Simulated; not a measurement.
# ErCdNi4: parallel and opposed starts

Does ErCdNi4 prefer parallel or opposed moments?

Main program and level: unnamed code; PBE with U = 6 eV on Er f; plane-wave spin-polarised DFT, collinear, default PAW files, self-consistent single point.

In doubt: a part-filled 4f shell, where there is one, can sit in one of many states, so energies may not be the lowest and differences between runs may mislead.

### Step 1. Set-up

The structure is cubic, space group F-43m (No. 216). Conventional cell: a = 6.930 Å, b = 6.930 Å, c = 6.930 Å, α = 90.00°, β = 90.00°, γ = 90.00°. Er has 12 Ni at 2.88 Å and 4 Cd at 3.00 Å nearest. Nearest to Cd lie 12 Ni at 2.87 Å and 4 Er at 3.00 Å. Nearest to Ni lie 6 Ni at 2.43 to 2.47 Å and 3 Cd at 2.87 Å and 3 Er at 2.88 Å. Farther neighbours are not listed.

### Step 2. Start 1: ferro +++++

The first start has every moment pointing the same way.

Input file input.yaml:

```yaml
crystal:
  lattice:
    - [0.0, 3.4651526367, 3.4651526367]
    - [3.4651526367, 0.0, 3.4651526367]
    - [3.4651526367, 3.4651526367, 0.0]
  atoms:
    - { symbol: Er, position: [0.75, 0.75, 0.75], spin: 3.0 }
    - { symbol: Cd, position: [0.0, 0.0, 0.0] }
    - { symbol: Ni, position: [0.87785072, 0.37404976, 0.37404976], spin: 1.0 }
    - { symbol: Ni, position: [0.37404976, 0.37404976, 0.87785072], spin: 1.0 }
    - { symbol: Ni, position: [0.37404976, 0.37404976, 0.37404976], spin: 1.0 }
    - { symbol: Ni, position: [0.37404976, 0.87785072, 0.37404976], spin: 1.0 }
magnetization:
  spin_polarized: true
kpoints:
  mp_grid: { grid: [8, 8, 8] }
hamiltonian:
  xc: pbe
  hubbard: { sites: [{ species: Er, l: f, u_eff: 6.0 }] }
scf:
  occupations: { method: fermi_dirac, width: 0.15 }
  lower_state_search: "off"
checkpoint:
  write: ground.run
  compress: false
  write_wavefunctions: false
  write_every: 100000
output:
  write_density: true
  write_potential: true
  elf: true
  volumetric_format: npy
```

Launch:

```bash
$ dft run input.yaml --threads 4 --pin off --max-ram 8192MiB --backend cpu --events-out ev --progress --plain --runs-dir out
```

Numbers of over 12 decimals in the logs are rounded to 6 here.

The log of the run:

```text
Er: projections on atomic orbitals take those of the free atom [Kr 4d10] 4f12 5s2 5p6 5d0 6s2, of charge +0.00 (hamiltonian.pseudopotentials.projection_atoms); the dataset's partial waves leave at most 1.3e-4 of an orbital's norm unspanned inside its sphere
Cd: projections on atomic orbitals take those of the free atom [Ar 3d10] 4s2 4p6 4d10 5s2, of charge +0.00 (hamiltonian.pseudopotentials.projection_atoms); the dataset's partial waves leave at most 1.3e-5 of an orbital's norm unspanned inside its sphere
Ni: projections on atomic orbitals take those of the free atom [Ne] 3s2 3p6 3d8 4s2, of charge +0.00 (hamiltonian.pseudopotentials.projection_atoms); the dataset's partial waves leave at most 1.6e-6 of an orbital's norm unspanned inside its sphere
band count auto-derived: 74, from the close of a first SCF at 73 (N_el = 114.0; filled up to band 57; 73 by the electrons, moments and atoms)
Engine: dft, aarch64-unknown-linux-gnu
Pseudopotentials: kind: paw
Pseudopotential: Er, paw, valence charge 22, recommended cutoff 420 eV (normal), Er.paw
Pseudopotential: Cd, paw, valence charge 20, recommended cutoff 420 eV (normal), Cd.paw
Pseudopotential: Ni, paw, valence charge 18, recommended cutoff 420 eV (normal), Ni.paw
Functional definition: PBE
  parameter kappa = 0.804
  parameter beta = 0.066725
  exchange = pbe_x(kappa = kappa, mu = beta*pi^2/3)
  correlation = pbe_c(beta = beta)
Crystal: 6 atoms, lattice volume = 83.214 Å³
Basis set: ecut = 420 eV, 1639 PW (Γ)
Bands: 73, of which v1, the nominal top of the filled ones, is band 57 counted from 1 (56 counted from 0)
Symmetry: 24 space group operations
Space group: F-43m (ITA 216), of the structure as read, at distance tolerance 4.4e-5 Å
Magnetic group: BNS 216.74 (UNI 1576), of the structure as read, at distance tolerance 4.4e-5 Å
k-points: 29 of 512 (time reversal used)
Non-local potential: Er, projectors of the file, l = 0: 3, l = 1: 2, l = 2: 2, l = 3: 3
Non-local potential: Cd, projectors of the file, l = 0: 3, l = 1: 2, l = 2: 2, l = 3: 1
Non-local potential: Ni, projectors of the file, l = 0: 3, l = 1: 2, l = 2: 3, l = 3: 1
PAW form: soft (Blöchl's): semilocal exchange-correlation on the pseudo side does not see the compensation charge
PAW one-centre angular grid: Er, 590 points (default); XC on 64 Gauss nodes
PAW one-centre angular grid: Cd, 590 points (default); XC on 64 Gauss nodes
PAW one-centre angular grid: Ni, 590 points (default); XC on 64 Gauss nodes
Initial density: superposition of atomic densities (chi_scale 0.1, normalization cell, long waves kept (reshape's long-wave potential 0.00 eV rms))
Starting moments: Σ|m| = 7 μB on 5 of 6 sites
Initial wavefunctions: pseudopotential atomic-orbital guess
Functional: x = pbe(κ = 0.804, μ = 0.219515), c = pbe(β = 0.066725)
SCF iter   1: F=—  HF=-43701.466655 eV  |F-HF|=—  |Δ(HF+E_count)|=         —  Δρ=2.40e-1 (↑7.69e-2 ↓2.40e-1)  dr2=7.97e1  dr2_m=8.02e0  M=3.199 μB ∫|m|=3.323 μB  β_m=0.30  ethr=3.10e-3  ⟨swp⟩=5.3  Hψ=16694  notcnv=0  defer=68
preconditioner: auto → Kerker (q_TF=auto, 2.875 Å⁻¹)  [metal: Δε(μ)=0.004 eV  Ē_g=10.379 eV  σ=0.150 eV  W_gap=0.01  n_scr=26 (ndim 8)  ℏωp=34.5 eV  f_vac=0.000  D(μ)=8.52/eV (n_scr^D=112)]
spin=Collinear: Kerker preconditioning applied to the charge; magnetization (m = ρ↑ − ρ↓) channel mixes plain (no charge-response kernel on spin).
SCF iter   2: F=—  HF=-43738.271438 eV  |F-HF|=—  |Δ(HF+E_count)|=    3.68e1  Δρ=6.15e-1 (↑3.77e-1 ↓6.15e-1)  dr2=7.81e2  dr2_m=1.29e1  M=4.074 μB ∫|m|=4.135 μB  β_m=0.30  ethr=3.10e-3  ⟨swp⟩=5.3  Hψ=9549  notcnv=0  defer=227
SCF iter   3: F=—  HF=-43698.211476 eV  |F-HF|=—  |Δ(HF+E_count)|=    4.01e1  Δρ=2.38e-1 (↑3.33e-2 ↓2.38e-1)  dr2=4.33e1  dr2_m=1.26e1  M=4.639 μB ∫|m|=4.896 μB  β_m=0.30  ethr=3.10e-3  ⟨swp⟩=4.5  Hψ=10563  notcnv=0  defer=86
SCF iter   4: F=—  HF=-43705.851772 eV  |F-HF|=—  |Δ(HF+E_count)|=    7.64e0  Δρ=3.23e-1 (↑1.30e-1 ↓3.23e-1)  dr2=1.35e2  dr2_m=1.41e1  M=2.237 μB ∫|m|=2.343 μB  β_m=0.30  ethr=3.10e-3  ⟨swp⟩=3.2  Hψ=9367  notcnv=0  defer=197
SCF iter   5: F=—  HF=-43704.453960 eV  |F-HF|=—  |Δ(HF+E_count)|=    1.40e0  Δρ=2.55e-1 (↑9.48e-2 ↓2.55e-1)  dr2=9.71e1  dr2_m=6.30e0  M=2.179 μB ∫|m|=2.359 μB  β_m=0.30  ethr=3.10e-3  ⟨swp⟩=2.8  Hψ=6785  notcnv=0  defer=175
SCF iter   6: F=—  HF=-43697.665851 eV  |F-HF|=—  |Δ(HF+E_count)|=    6.79e0  Δρ=1.83e-1 (↑6.24e-2 ↓1.83e-1)  dr2=1.68e1  dr2_m=1.02e1  M=3.863 μB ∫|m|=4.211 μB  β_m=0.30  ethr=3.10e-3  ⟨swp⟩=3.3  Hψ=8210  notcnv=0  defer=184
SCF iter   7: F=—  HF=-43698.815052 eV  |F-HF|=—  |Δ(HF+E_count)|=    1.15e0  Δρ=2.89e-1 (↑3.61e-2 ↓2.89e-1)  dr2=6.33e1  dr2_m=1.83e1  M=4.946 μB ∫|m|=5.251 μB  β_m=0.30  ethr=3.10e-3  ⟨swp⟩=2.1  Hψ=5362  notcnv=0  defer=229
SCF iter   8: F=—  HF=-43698.396284 eV  |F-HF|=—  |Δ(HF+E_count)|=   4.19e-1  Δρ=1.36e-1 (↑8.21e-3 ↓1.36e-1)  dr2=1.78e1  dr2_m=3.25e0  M=4.183 μB ∫|m|=4.465 μB  β_m=0.30  ethr=3.10e-3  ⟨swp⟩=2.3  Hψ=6648  notcnv=0  defer=162
SCF iter   9: F=—  HF=-43700.209776 eV  |F-HF|=—  |Δ(HF+E_count)|=    1.81e0  Δρ=1.38e-1 (↑2.30e-2 ↓1.38e-1)  dr2=2.28e1  dr2_m=2.58e0  M=4.283 μB ∫|m|=4.514 μB  β_m=0.30  ethr=3.10e-3  ⟨swp⟩=1.1  Hψ=4865  notcnv=0  defer=162
Mixer restart at iter 9: flushing history
spin-set hold released at iteration 9 (site moments contracting): the magnetisation degrees of freedom join the quasi-Newton model from the next iteration; the mixer history was flushed
[...]
SCF iter  26: F=—  HF=-43700.085571 eV  |F-HF|=—  |Δ(HF+E_count)|=   3.23e-4  Δρ=1.48e-3 (↑2.62e-4 ↓1.48e-3)  dr2=2.11e-3  dr2_m=4.01e-4  M=2.852 μB ∫|m|=2.902 μB  β_m=0.51  ethr=9.00e-7  ⟨swp⟩=1.0  Hψ=4045  notcnv=0  defer=190
SCF iter  27: F=—  HF=-43700.085535 eV  |F-HF|=—  |Δ(HF+E_count)|=   3.60e-5  Δρ=1.63e-4 (↑3.92e-5 ↓1.63e-4)  dr2=2.68e-5  dr2_m=4.64e-6  M=2.843 μB ∫|m|=2.893 μB  β_m=0.64  ethr=9.00e-7  ⟨swp⟩=1.0  Hψ=4044  notcnv=0  defer=190
SCF iter  28: F=—  HF=-43700.085544 eV  |F-HF|=—  |Δ(HF+E_count)|=   9.31e-6  Δρ=1.14e-4 (↑2.22e-5 ↓1.14e-4)  dr2=1.26e-5  dr2_m=2.46e-6  M=2.841 μB ∫|m|=2.891 μB  β_m=0.82  ethr=2.35e-8  ⟨swp⟩=1.6  Hψ=4327  notcnv=0  defer=190
SCF iter  29: F=—  HF=-43700.085544 eV  |F-HF|=—  |Δ(HF+E_count)|=   1.51e-7  Δρ=7.86e-5 (↑1.69e-5 ↓7.86e-5)  dr2=6.14e-6  dr2_m=1.14e-6  M=2.841 μB ∫|m|=2.891 μB  β_m=0.91  ethr=1.10e-8  ⟨swp⟩=1.3  Hψ=4070  notcnv=0  defer=190
SCF iter  30: F=—  HF=-43700.085544 eV  |F-HF|=—  |Δ(HF+E_count)|=   4.69e-8  Δρ=7.40e-5 (↑1.56e-5 ↓7.40e-5)  dr2=5.44e-6  dr2_m=9.80e-7  M=2.841 μB ∫|m|=2.890 μB  β_m=0.94  ethr=5.39e-9  ⟨swp⟩=1.3  Hψ=4113  notcnv=0  defer=190
SCF iter  31: F=-43700.085544 eV  HF=-43700.085544 eV  |F-HF|=4.44e-8  |Δ(HF+E_count)|=   1.00e-7  Δρ=6.07e-6 (↑5.64e-7 ↓6.07e-6)  dr2=3.79e-8  dr2_m=6.20e-9  M=2.841 μB ∫|m|=2.891 μB  ethr=8.77e-11  ⟨swp⟩=10.6  Hψ=17157  notcnv=0
SCF 1, on 73 bands, converged in 31 iterations: F = -43700.085544 eV; the run's SCF on all bands comes behind
  greatest PAW one-centre occupation: 1.001 electrons in one spin orbital (limit 2), on the Ni atom at site 4 (counted from 0), in its partial waves of l = 1
The result of the SCF on 73 bands, without forces or a stress, told ahead of the SCF on all bands, whose result is the run's:
SCF converged after 31 iterations
Magnetization: 2.8411 μB (58.4206 up, 55.5794 down)
Absolute magnetization: 2.8878 μB (∫|ρ↑−ρ↓|, with the PAW one-centre terms)
Spin contamination: 0.3042 ħ² per cell (⟨S²⟩ above its minimum at these occupations)
Per-site moments (μB) at R_I (Å): [(2.721330, 1.186004), (-0.00138059, 1.184366), (0.031396, 1.003038), (0.031396, 1.003038), (0.031396, 1.003038), (0.031396, 1.003038)]
Free energy (F): -43700.085544 eV
Harris-Foulkes:  -43700.085544 eV  (|F-HF|=4.44e-8)
Internal energy: -43699.447504 eV  (E = F + TS)
E sigma→0 (E₀):  -43699.766524 eV
Entropy (-TS):   -0.638041 eV (-106.340 meV/atom)
Fermi energy:    18.044659 eV
--- Per-component energies (eV) ---
  E_band       = -1342.364009
  E_kinetic    = 2030.964950
  E_local      = -20715.261898  (includes V_loc(G=0)·N_el)
  E_nonlocal   = 3233.656176
  E_hartree    = 8902.044971
  E_xc         = -718.845450
  E_vxc        = -897.268734  (∫ρ·V_xc dr)
  E_hubbard    = 2.277171  (on-site DFT+U / exact-exchange correction)
  E_vhub       = -29.381398  (the Hubbard potential's part of the band-sum identity)
  E_paw        = -17725.733708  (= ΣΔE_a)
  E_vpaw       = -2769.173053  (= ΣTr[D̂ρ^β])
  E_aug_tail   = 0.002021  (compensation charges beyond the density's cutoff)
  E_ewald      = -18708.551738
  E_smearing   = -0.638041  (= −TS)
  E_closure    = -0.000000  (closes the sum)
  Σ components = -43700.085544   (vs F -43700.085544, Δ=0.00e0)
--- Band table (eV; the first three rows and the last of 58) ---
  k-point 0 ↑: bands = [... 53 lower, 17.2248, 18.1349, 18.1349, 18.1349, 18.2091, 18.2091, 18.2091, 18.6831, ... 12 higher]
  k-point 1 ↑: bands = [... 53 lower, 17.2753, 17.6467, 17.7341, 17.7341, 18.2091, 18.4233, 18.4233, 18.8553, ... 12 higher]
  k-point 2 ↑: bands = [... 53 lower, 17.2619, 17.2619, 17.4891, 17.4891, 18.2090, 18.6101, 18.6101, 18.9123, ... 12 higher]
  k-point 28 ↓: bands = [... 53 lower, 17.5641, 17.8020, 18.0500, 18.1003, 18.1287, 18.1294, 20.0112, 21.1343, ... 12 higher]
Bands: 74, of which v1, the nominal top of the filled ones, is band 57 counted from 1 (56 counted from 0)
Initial density: handed on by an earlier stage of this run
Starting moments: Σ|m| = 7 μB on 5 of 6 sites; this step starts from the density that it was given
iter 1 solved again at ethr=1.11e-10 eV; its pass at ethr=3.10e-3 eV (dr2=1.27e-7 eV) is discarded
SCF iter   1: F=—  HF=-43700.085544 eV  |F-HF|=—  |Δ(HF+E_count)|=         —  Δρ=6.07e-6 (↑5.70e-7 ↓6.07e-6)  dr2=3.83e-8  dr2_m=6.19e-9  M=2.841 μB ∫|m|=2.891 μB  β_m=0.30  ethr=1.11e-10  ⟨swp⟩=6.7  Hψ=37771  notcnv=0
preconditioner: auto → Kerker (q_TF=auto, 2.875 Å⁻¹)  [metal: Δε(μ)=0.008 eV  Ē_g=11.051 eV  σ=0.150 eV  W_gap=0.01  n_scr=26 (ndim 8)  ℏωp=34.5 eV  f_vac=0.000  D(μ)=8.91/eV (n_scr^D=112)]
spin=Collinear: Kerker preconditioning applied to the charge; magnetization (m = ρ↑ − ρ↓) channel mixes plain (no charge-response kernel on spin).
SCF iter   2: F=—  HF=-43700.085544 eV  |F-HF|=—  |Δ(HF+E_count)|=   3.65e-8  Δρ=4.47e-5 (↑1.05e-5 ↓4.47e-5)  dr2=2.00e-6  dr2_m=3.54e-7  M=2.841 μB ∫|m|=2.891 μB  β_m=0.17  ethr=3.36e-11  ⟨swp⟩=7.0  Hψ=15055  notcnv=0  recentre
SCF iter   3: F=-43700.085544 eV  HF=-43700.085544 eV  |F-HF|=2.11e-10  |Δ(HF+E_count)|=   3.75e-8  Δρ=6.25e-7 (↑6.25e-7 ↓4.63e-7)  dr2=1.36e-10  dr2_m=1.99e-10  M=2.841 μB ∫|m|=2.891 μB  ethr=3.36e-11  ⟨swp⟩=1.2  Hψ=10156  notcnv=0
SCF 2 converged in 3 iterations: F = -43700.085544 eV  dr2 = 1.36e-10
  greatest PAW one-centre occupation: 1.001 electrons in one spin orbital (limit 2), on the Ni atom at site 3 (counted from 0), in its partial waves of l = 1
SCF converged after 34 iterations (31 of them on 73 bands)
Magnetization: 2.8410 μB (58.4205 up, 55.5795 down)
Absolute magnetization: 2.8878 μB (∫|ρ↑−ρ↓|, with the PAW one-centre terms)
Spin contamination: 0.3042 ħ² per cell (⟨S²⟩ above its minimum at these occupations)
Per-site moments (μB) at R_I (Å): [(2.721275, 1.186004), (-0.0013806, 1.184366), (0.031396, 1.003038), (0.031396, 1.003038), (0.031396, 1.003038), (0.031396, 1.003038)]
Free energy (F): -43700.085544 eV
Harris-Foulkes:  -43700.085544 eV  (|F-HF|=2.11e-10)
Internal energy: -43699.447495 eV  (E = F + TS)
E sigma→0 (E₀):  -43699.766519 eV
Entropy (-TS):   -0.638049 eV (-106.342 meV/atom)
Fermi energy:    18.044637 eV
--- Per-component energies (eV) ---
  E_band       = -1342.365372
  E_kinetic    = 2030.964118
  E_local      = -20715.269922  (includes V_loc(G=0)·N_el)
  E_nonlocal   = 3233.657178
  E_hartree    = 8902.051187
  E_xc         = -718.845014
  E_vxc        = -897.268158  (∫ρ·V_xc dr)
  E_hubbard    = 2.277192  (on-site DFT+U / exact-exchange correction)
  E_vhub       = -29.381371  (the Hubbard potential's part of the band-sum identity)
  E_paw        = -17725.732517  (= ΣΔE_a)
  E_vpaw       = -2769.172347  (= ΣTr[D̂ρ^β])
  E_aug_tail   = 0.002021  (compensation charges beyond the density's cutoff)
  E_ewald      = -18708.551738
  E_smearing   = -0.638049  (= −TS)
  E_closure    = -0.000000  (closes the sum)
  Σ components = -43700.085544   (vs F -43700.085544, Δ=0.00e0)
--- Band table (eV; the first three rows and the last of 58) ---
  k-point 0 ↑: bands = [... 53 lower, 17.2248, 18.1349, 18.1349, 18.1349, 18.2091, 18.2091, 18.2091, 18.6831, ... 13 higher]
  k-point 1 ↑: bands = [... 53 lower, 17.2753, 17.6467, 17.7341, 17.7341, 18.2091, 18.4233, 18.4233, 18.8553, ... 13 higher]
  k-point 2 ↑: bands = [... 53 lower, 17.2619, 17.2619, 17.4891, 17.4891, 18.2090, 18.6101, 18.6101, 18.9123, ... 13 higher]
  k-point 28 ↓: bands = [... 53 lower, 17.5641, 17.8020, 18.0500, 18.1003, 18.1287, 18.1294, 20.0112, 21.1342, ... 13 higher]
Occupation matrices written to <dir>
```

The job ended after 38 s (4 threads of Arm Neoverse V2, shared host; peak memory 0.66 GiB; 2.4 min of CPU time).

Site moment by atom:

| atom | site moment (μB) |
| --- | --- |
| Er1 | 2.72 |
| Cd2 | 0.00 |
| Ni3 | 0.03 |
| Ni4 | 0.03 |
| Ni5 | 0.03 |
| Ni6 | 0.03 |

The run ends ferromagnetic, with moments up to 2.72 μB; some typed moments fell under 0.15 μB.

Spin density in the ac plane of a cell with a along [110], b along [-110] and c along [001] of the cube at fractional y = 0.000, with atoms of Er and Cd and Ni within 0.2 Å of it.

Ten even steps from '_' (0.0 e/Å³) to '@' (5.3 e/Å³), each cell a mean:
```
________________________________________________________
________________________________________________________
________________________________________________________
________________________________________________________
________________________________________________________
________________________________________________________
________________________________________________________
________________________________________________________
________________________________________________________
________________________________________________________
________________________________________________________
________________________________________________________
____________..::________________________..::____________
__________..##@@--____________________..##@@--__________
__________..##@@--____________________..##@@--__________
____________..::..______________________..::..__________
________________________________________________________
________________________________________________________
________________________________________________________
```
Columns run along a (9.8 Å), rows up along c (6.9 Å), edges of the conventional cell, whose origin can differ from the input's. Atoms in or near the plane, at fractional coordinates: Er at (0.75, 0.25), Er at (0.25, 0.25), Cd at (0.50, 0.00), Cd at (0.00, 0.00), Ni at (0.87, 0.63), Ni at (0.37, 0.63), Ni at (0.63, 0.63), Ni at (0.13, 0.63).

Valence density in the ac plane of a cell with a along [110], b along [-110] and c along [001] of the cube at fractional y = 0.000, with atoms of Er and Cd and Ni within 0.2 Å of it. It is the smooth field of the valence electrons, not physical close to the nuclei.

Values in e/Å³, 10 rows by 16 columns, each cell a mean:
```
10  1  0  0  0  0  1  7 10  1  0  0  0  0  1  7
 1  0  0  0  0  0  0  0  1  0  0  0  0  0  0  0
 0  1  2  0  0  1  2  0  0  1  2  0  0  1  2  0
 1 15 26  1  1 16 25  1  1 15 26  1  1 16 25  1
 0  3  5  1  0  4  5  1  0  3  5  1  0  4  5  1
 0  0  0  0  0  0  0  0  0  0  0  0  0  0  0  0
 0  0  0  4  6  1  0  0  0  0  0  4  6  1  0  0
 0  0  1 13 19  2  0  0  0  0  1 13 19  2  0  0
 1  0  0  2  3  0  0  1  1  0  0  2  3  0  0  1
14  2  0  0  0  0  1 10 14  2  0  0  0  0  1 10
```
Columns run along a (9.8 Å), rows up along c (6.9 Å), edges of the conventional cell, whose origin can differ from the input's. Atoms in or near the plane, at fractional coordinates: Er at (0.75, 0.25), Er at (0.25, 0.25), Cd at (0.50, 0.00), Cd at (0.00, 0.00), Ni at (0.87, 0.63), Ni at (0.37, 0.63), Ni at (0.63, 0.63), Ni at (0.13, 0.63).

ELF in the ac plane of a cell with a along [110], b along [-110] and c along [001] of the cube at fractional y = 0.000, with atoms of Er and Cd and Ni within 0.2 Å of it. It is the smooth field of the valence electrons, not physical close to the nuclei.

Values, 10 rows by 16 columns, each cell a mean:
```
0.57 0.27 0.25 0.28 0.28 0.27 0.23 0.49 0.57 0.27 0.25 0.28 0.28 0.27 0.23 0.49
0.23 0.21 0.28 0.28 0.28 0.29 0.23 0.22 0.23 0.21 0.28 0.28 0.28 0.29 0.23 0.22
0.24 0.21 0.23 0.26 0.29 0.23 0.23 0.22 0.24 0.21 0.23 0.26 0.29 0.23 0.23 0.22
0.22 0.39 0.50 0.23 0.23 0.41 0.48 0.22 0.22 0.39 0.50 0.23 0.23 0.41 0.48 0.22
0.27 0.25 0.30 0.24 0.25 0.28 0.28 0.23 0.27 0.25 0.30 0.24 0.25 0.28 0.28 0.23
0.31 0.31 0.22 0.18 0.19 0.20 0.30 0.31 0.31 0.31 0.22 0.18 0.19 0.20 0.30 0.31
0.28 0.28 0.21 0.62 0.68 0.31 0.23 0.29 0.28 0.28 0.21 0.62 0.68 0.31 0.23 0.29
0.28 0.20 0.36 0.78 0.78 0.54 0.16 0.28 0.28 0.20 0.36 0.78 0.78 0.54 0.16 0.28
0.28 0.20 0.15 0.50 0.56 0.23 0.16 0.26 0.28 0.20 0.15 0.50 0.56 0.23 0.16 0.26
0.66 0.32 0.20 0.19 0.19 0.19 0.25 0.57 0.66 0.32 0.20 0.19 0.19 0.19 0.25 0.57
```
Columns run along a (9.8 Å), rows up along c (6.9 Å), edges of the conventional cell, whose origin can differ from the input's. Atoms in or near the plane, at fractional coordinates: Er at (0.75, 0.25), Er at (0.25, 0.25), Cd at (0.50, 0.00), Cd at (0.00, 0.00), Ni at (0.87, 0.63), Ni at (0.37, 0.63), Ni at (0.63, 0.63), Ni at (0.13, 0.63).

(Continued in part 2 of 2.)

[Logs and program files are shortened in this print: banners, set-up blocks, solver, clock and traceback lines can be left out without a mark of their own.]

[Logs are printed without paths, hosts, clocks, repeated set-up lines and the standing remarks that a program may print on its own settings, such as how far it seeks lower states.]

[Hosts, paths, dates, database ids (printed as entryN), source tags and the programs' standing remarks are cut or masked in the printed files.]

[Where a cell is said to come from a database of computed structures, the database is the Materials Project.]
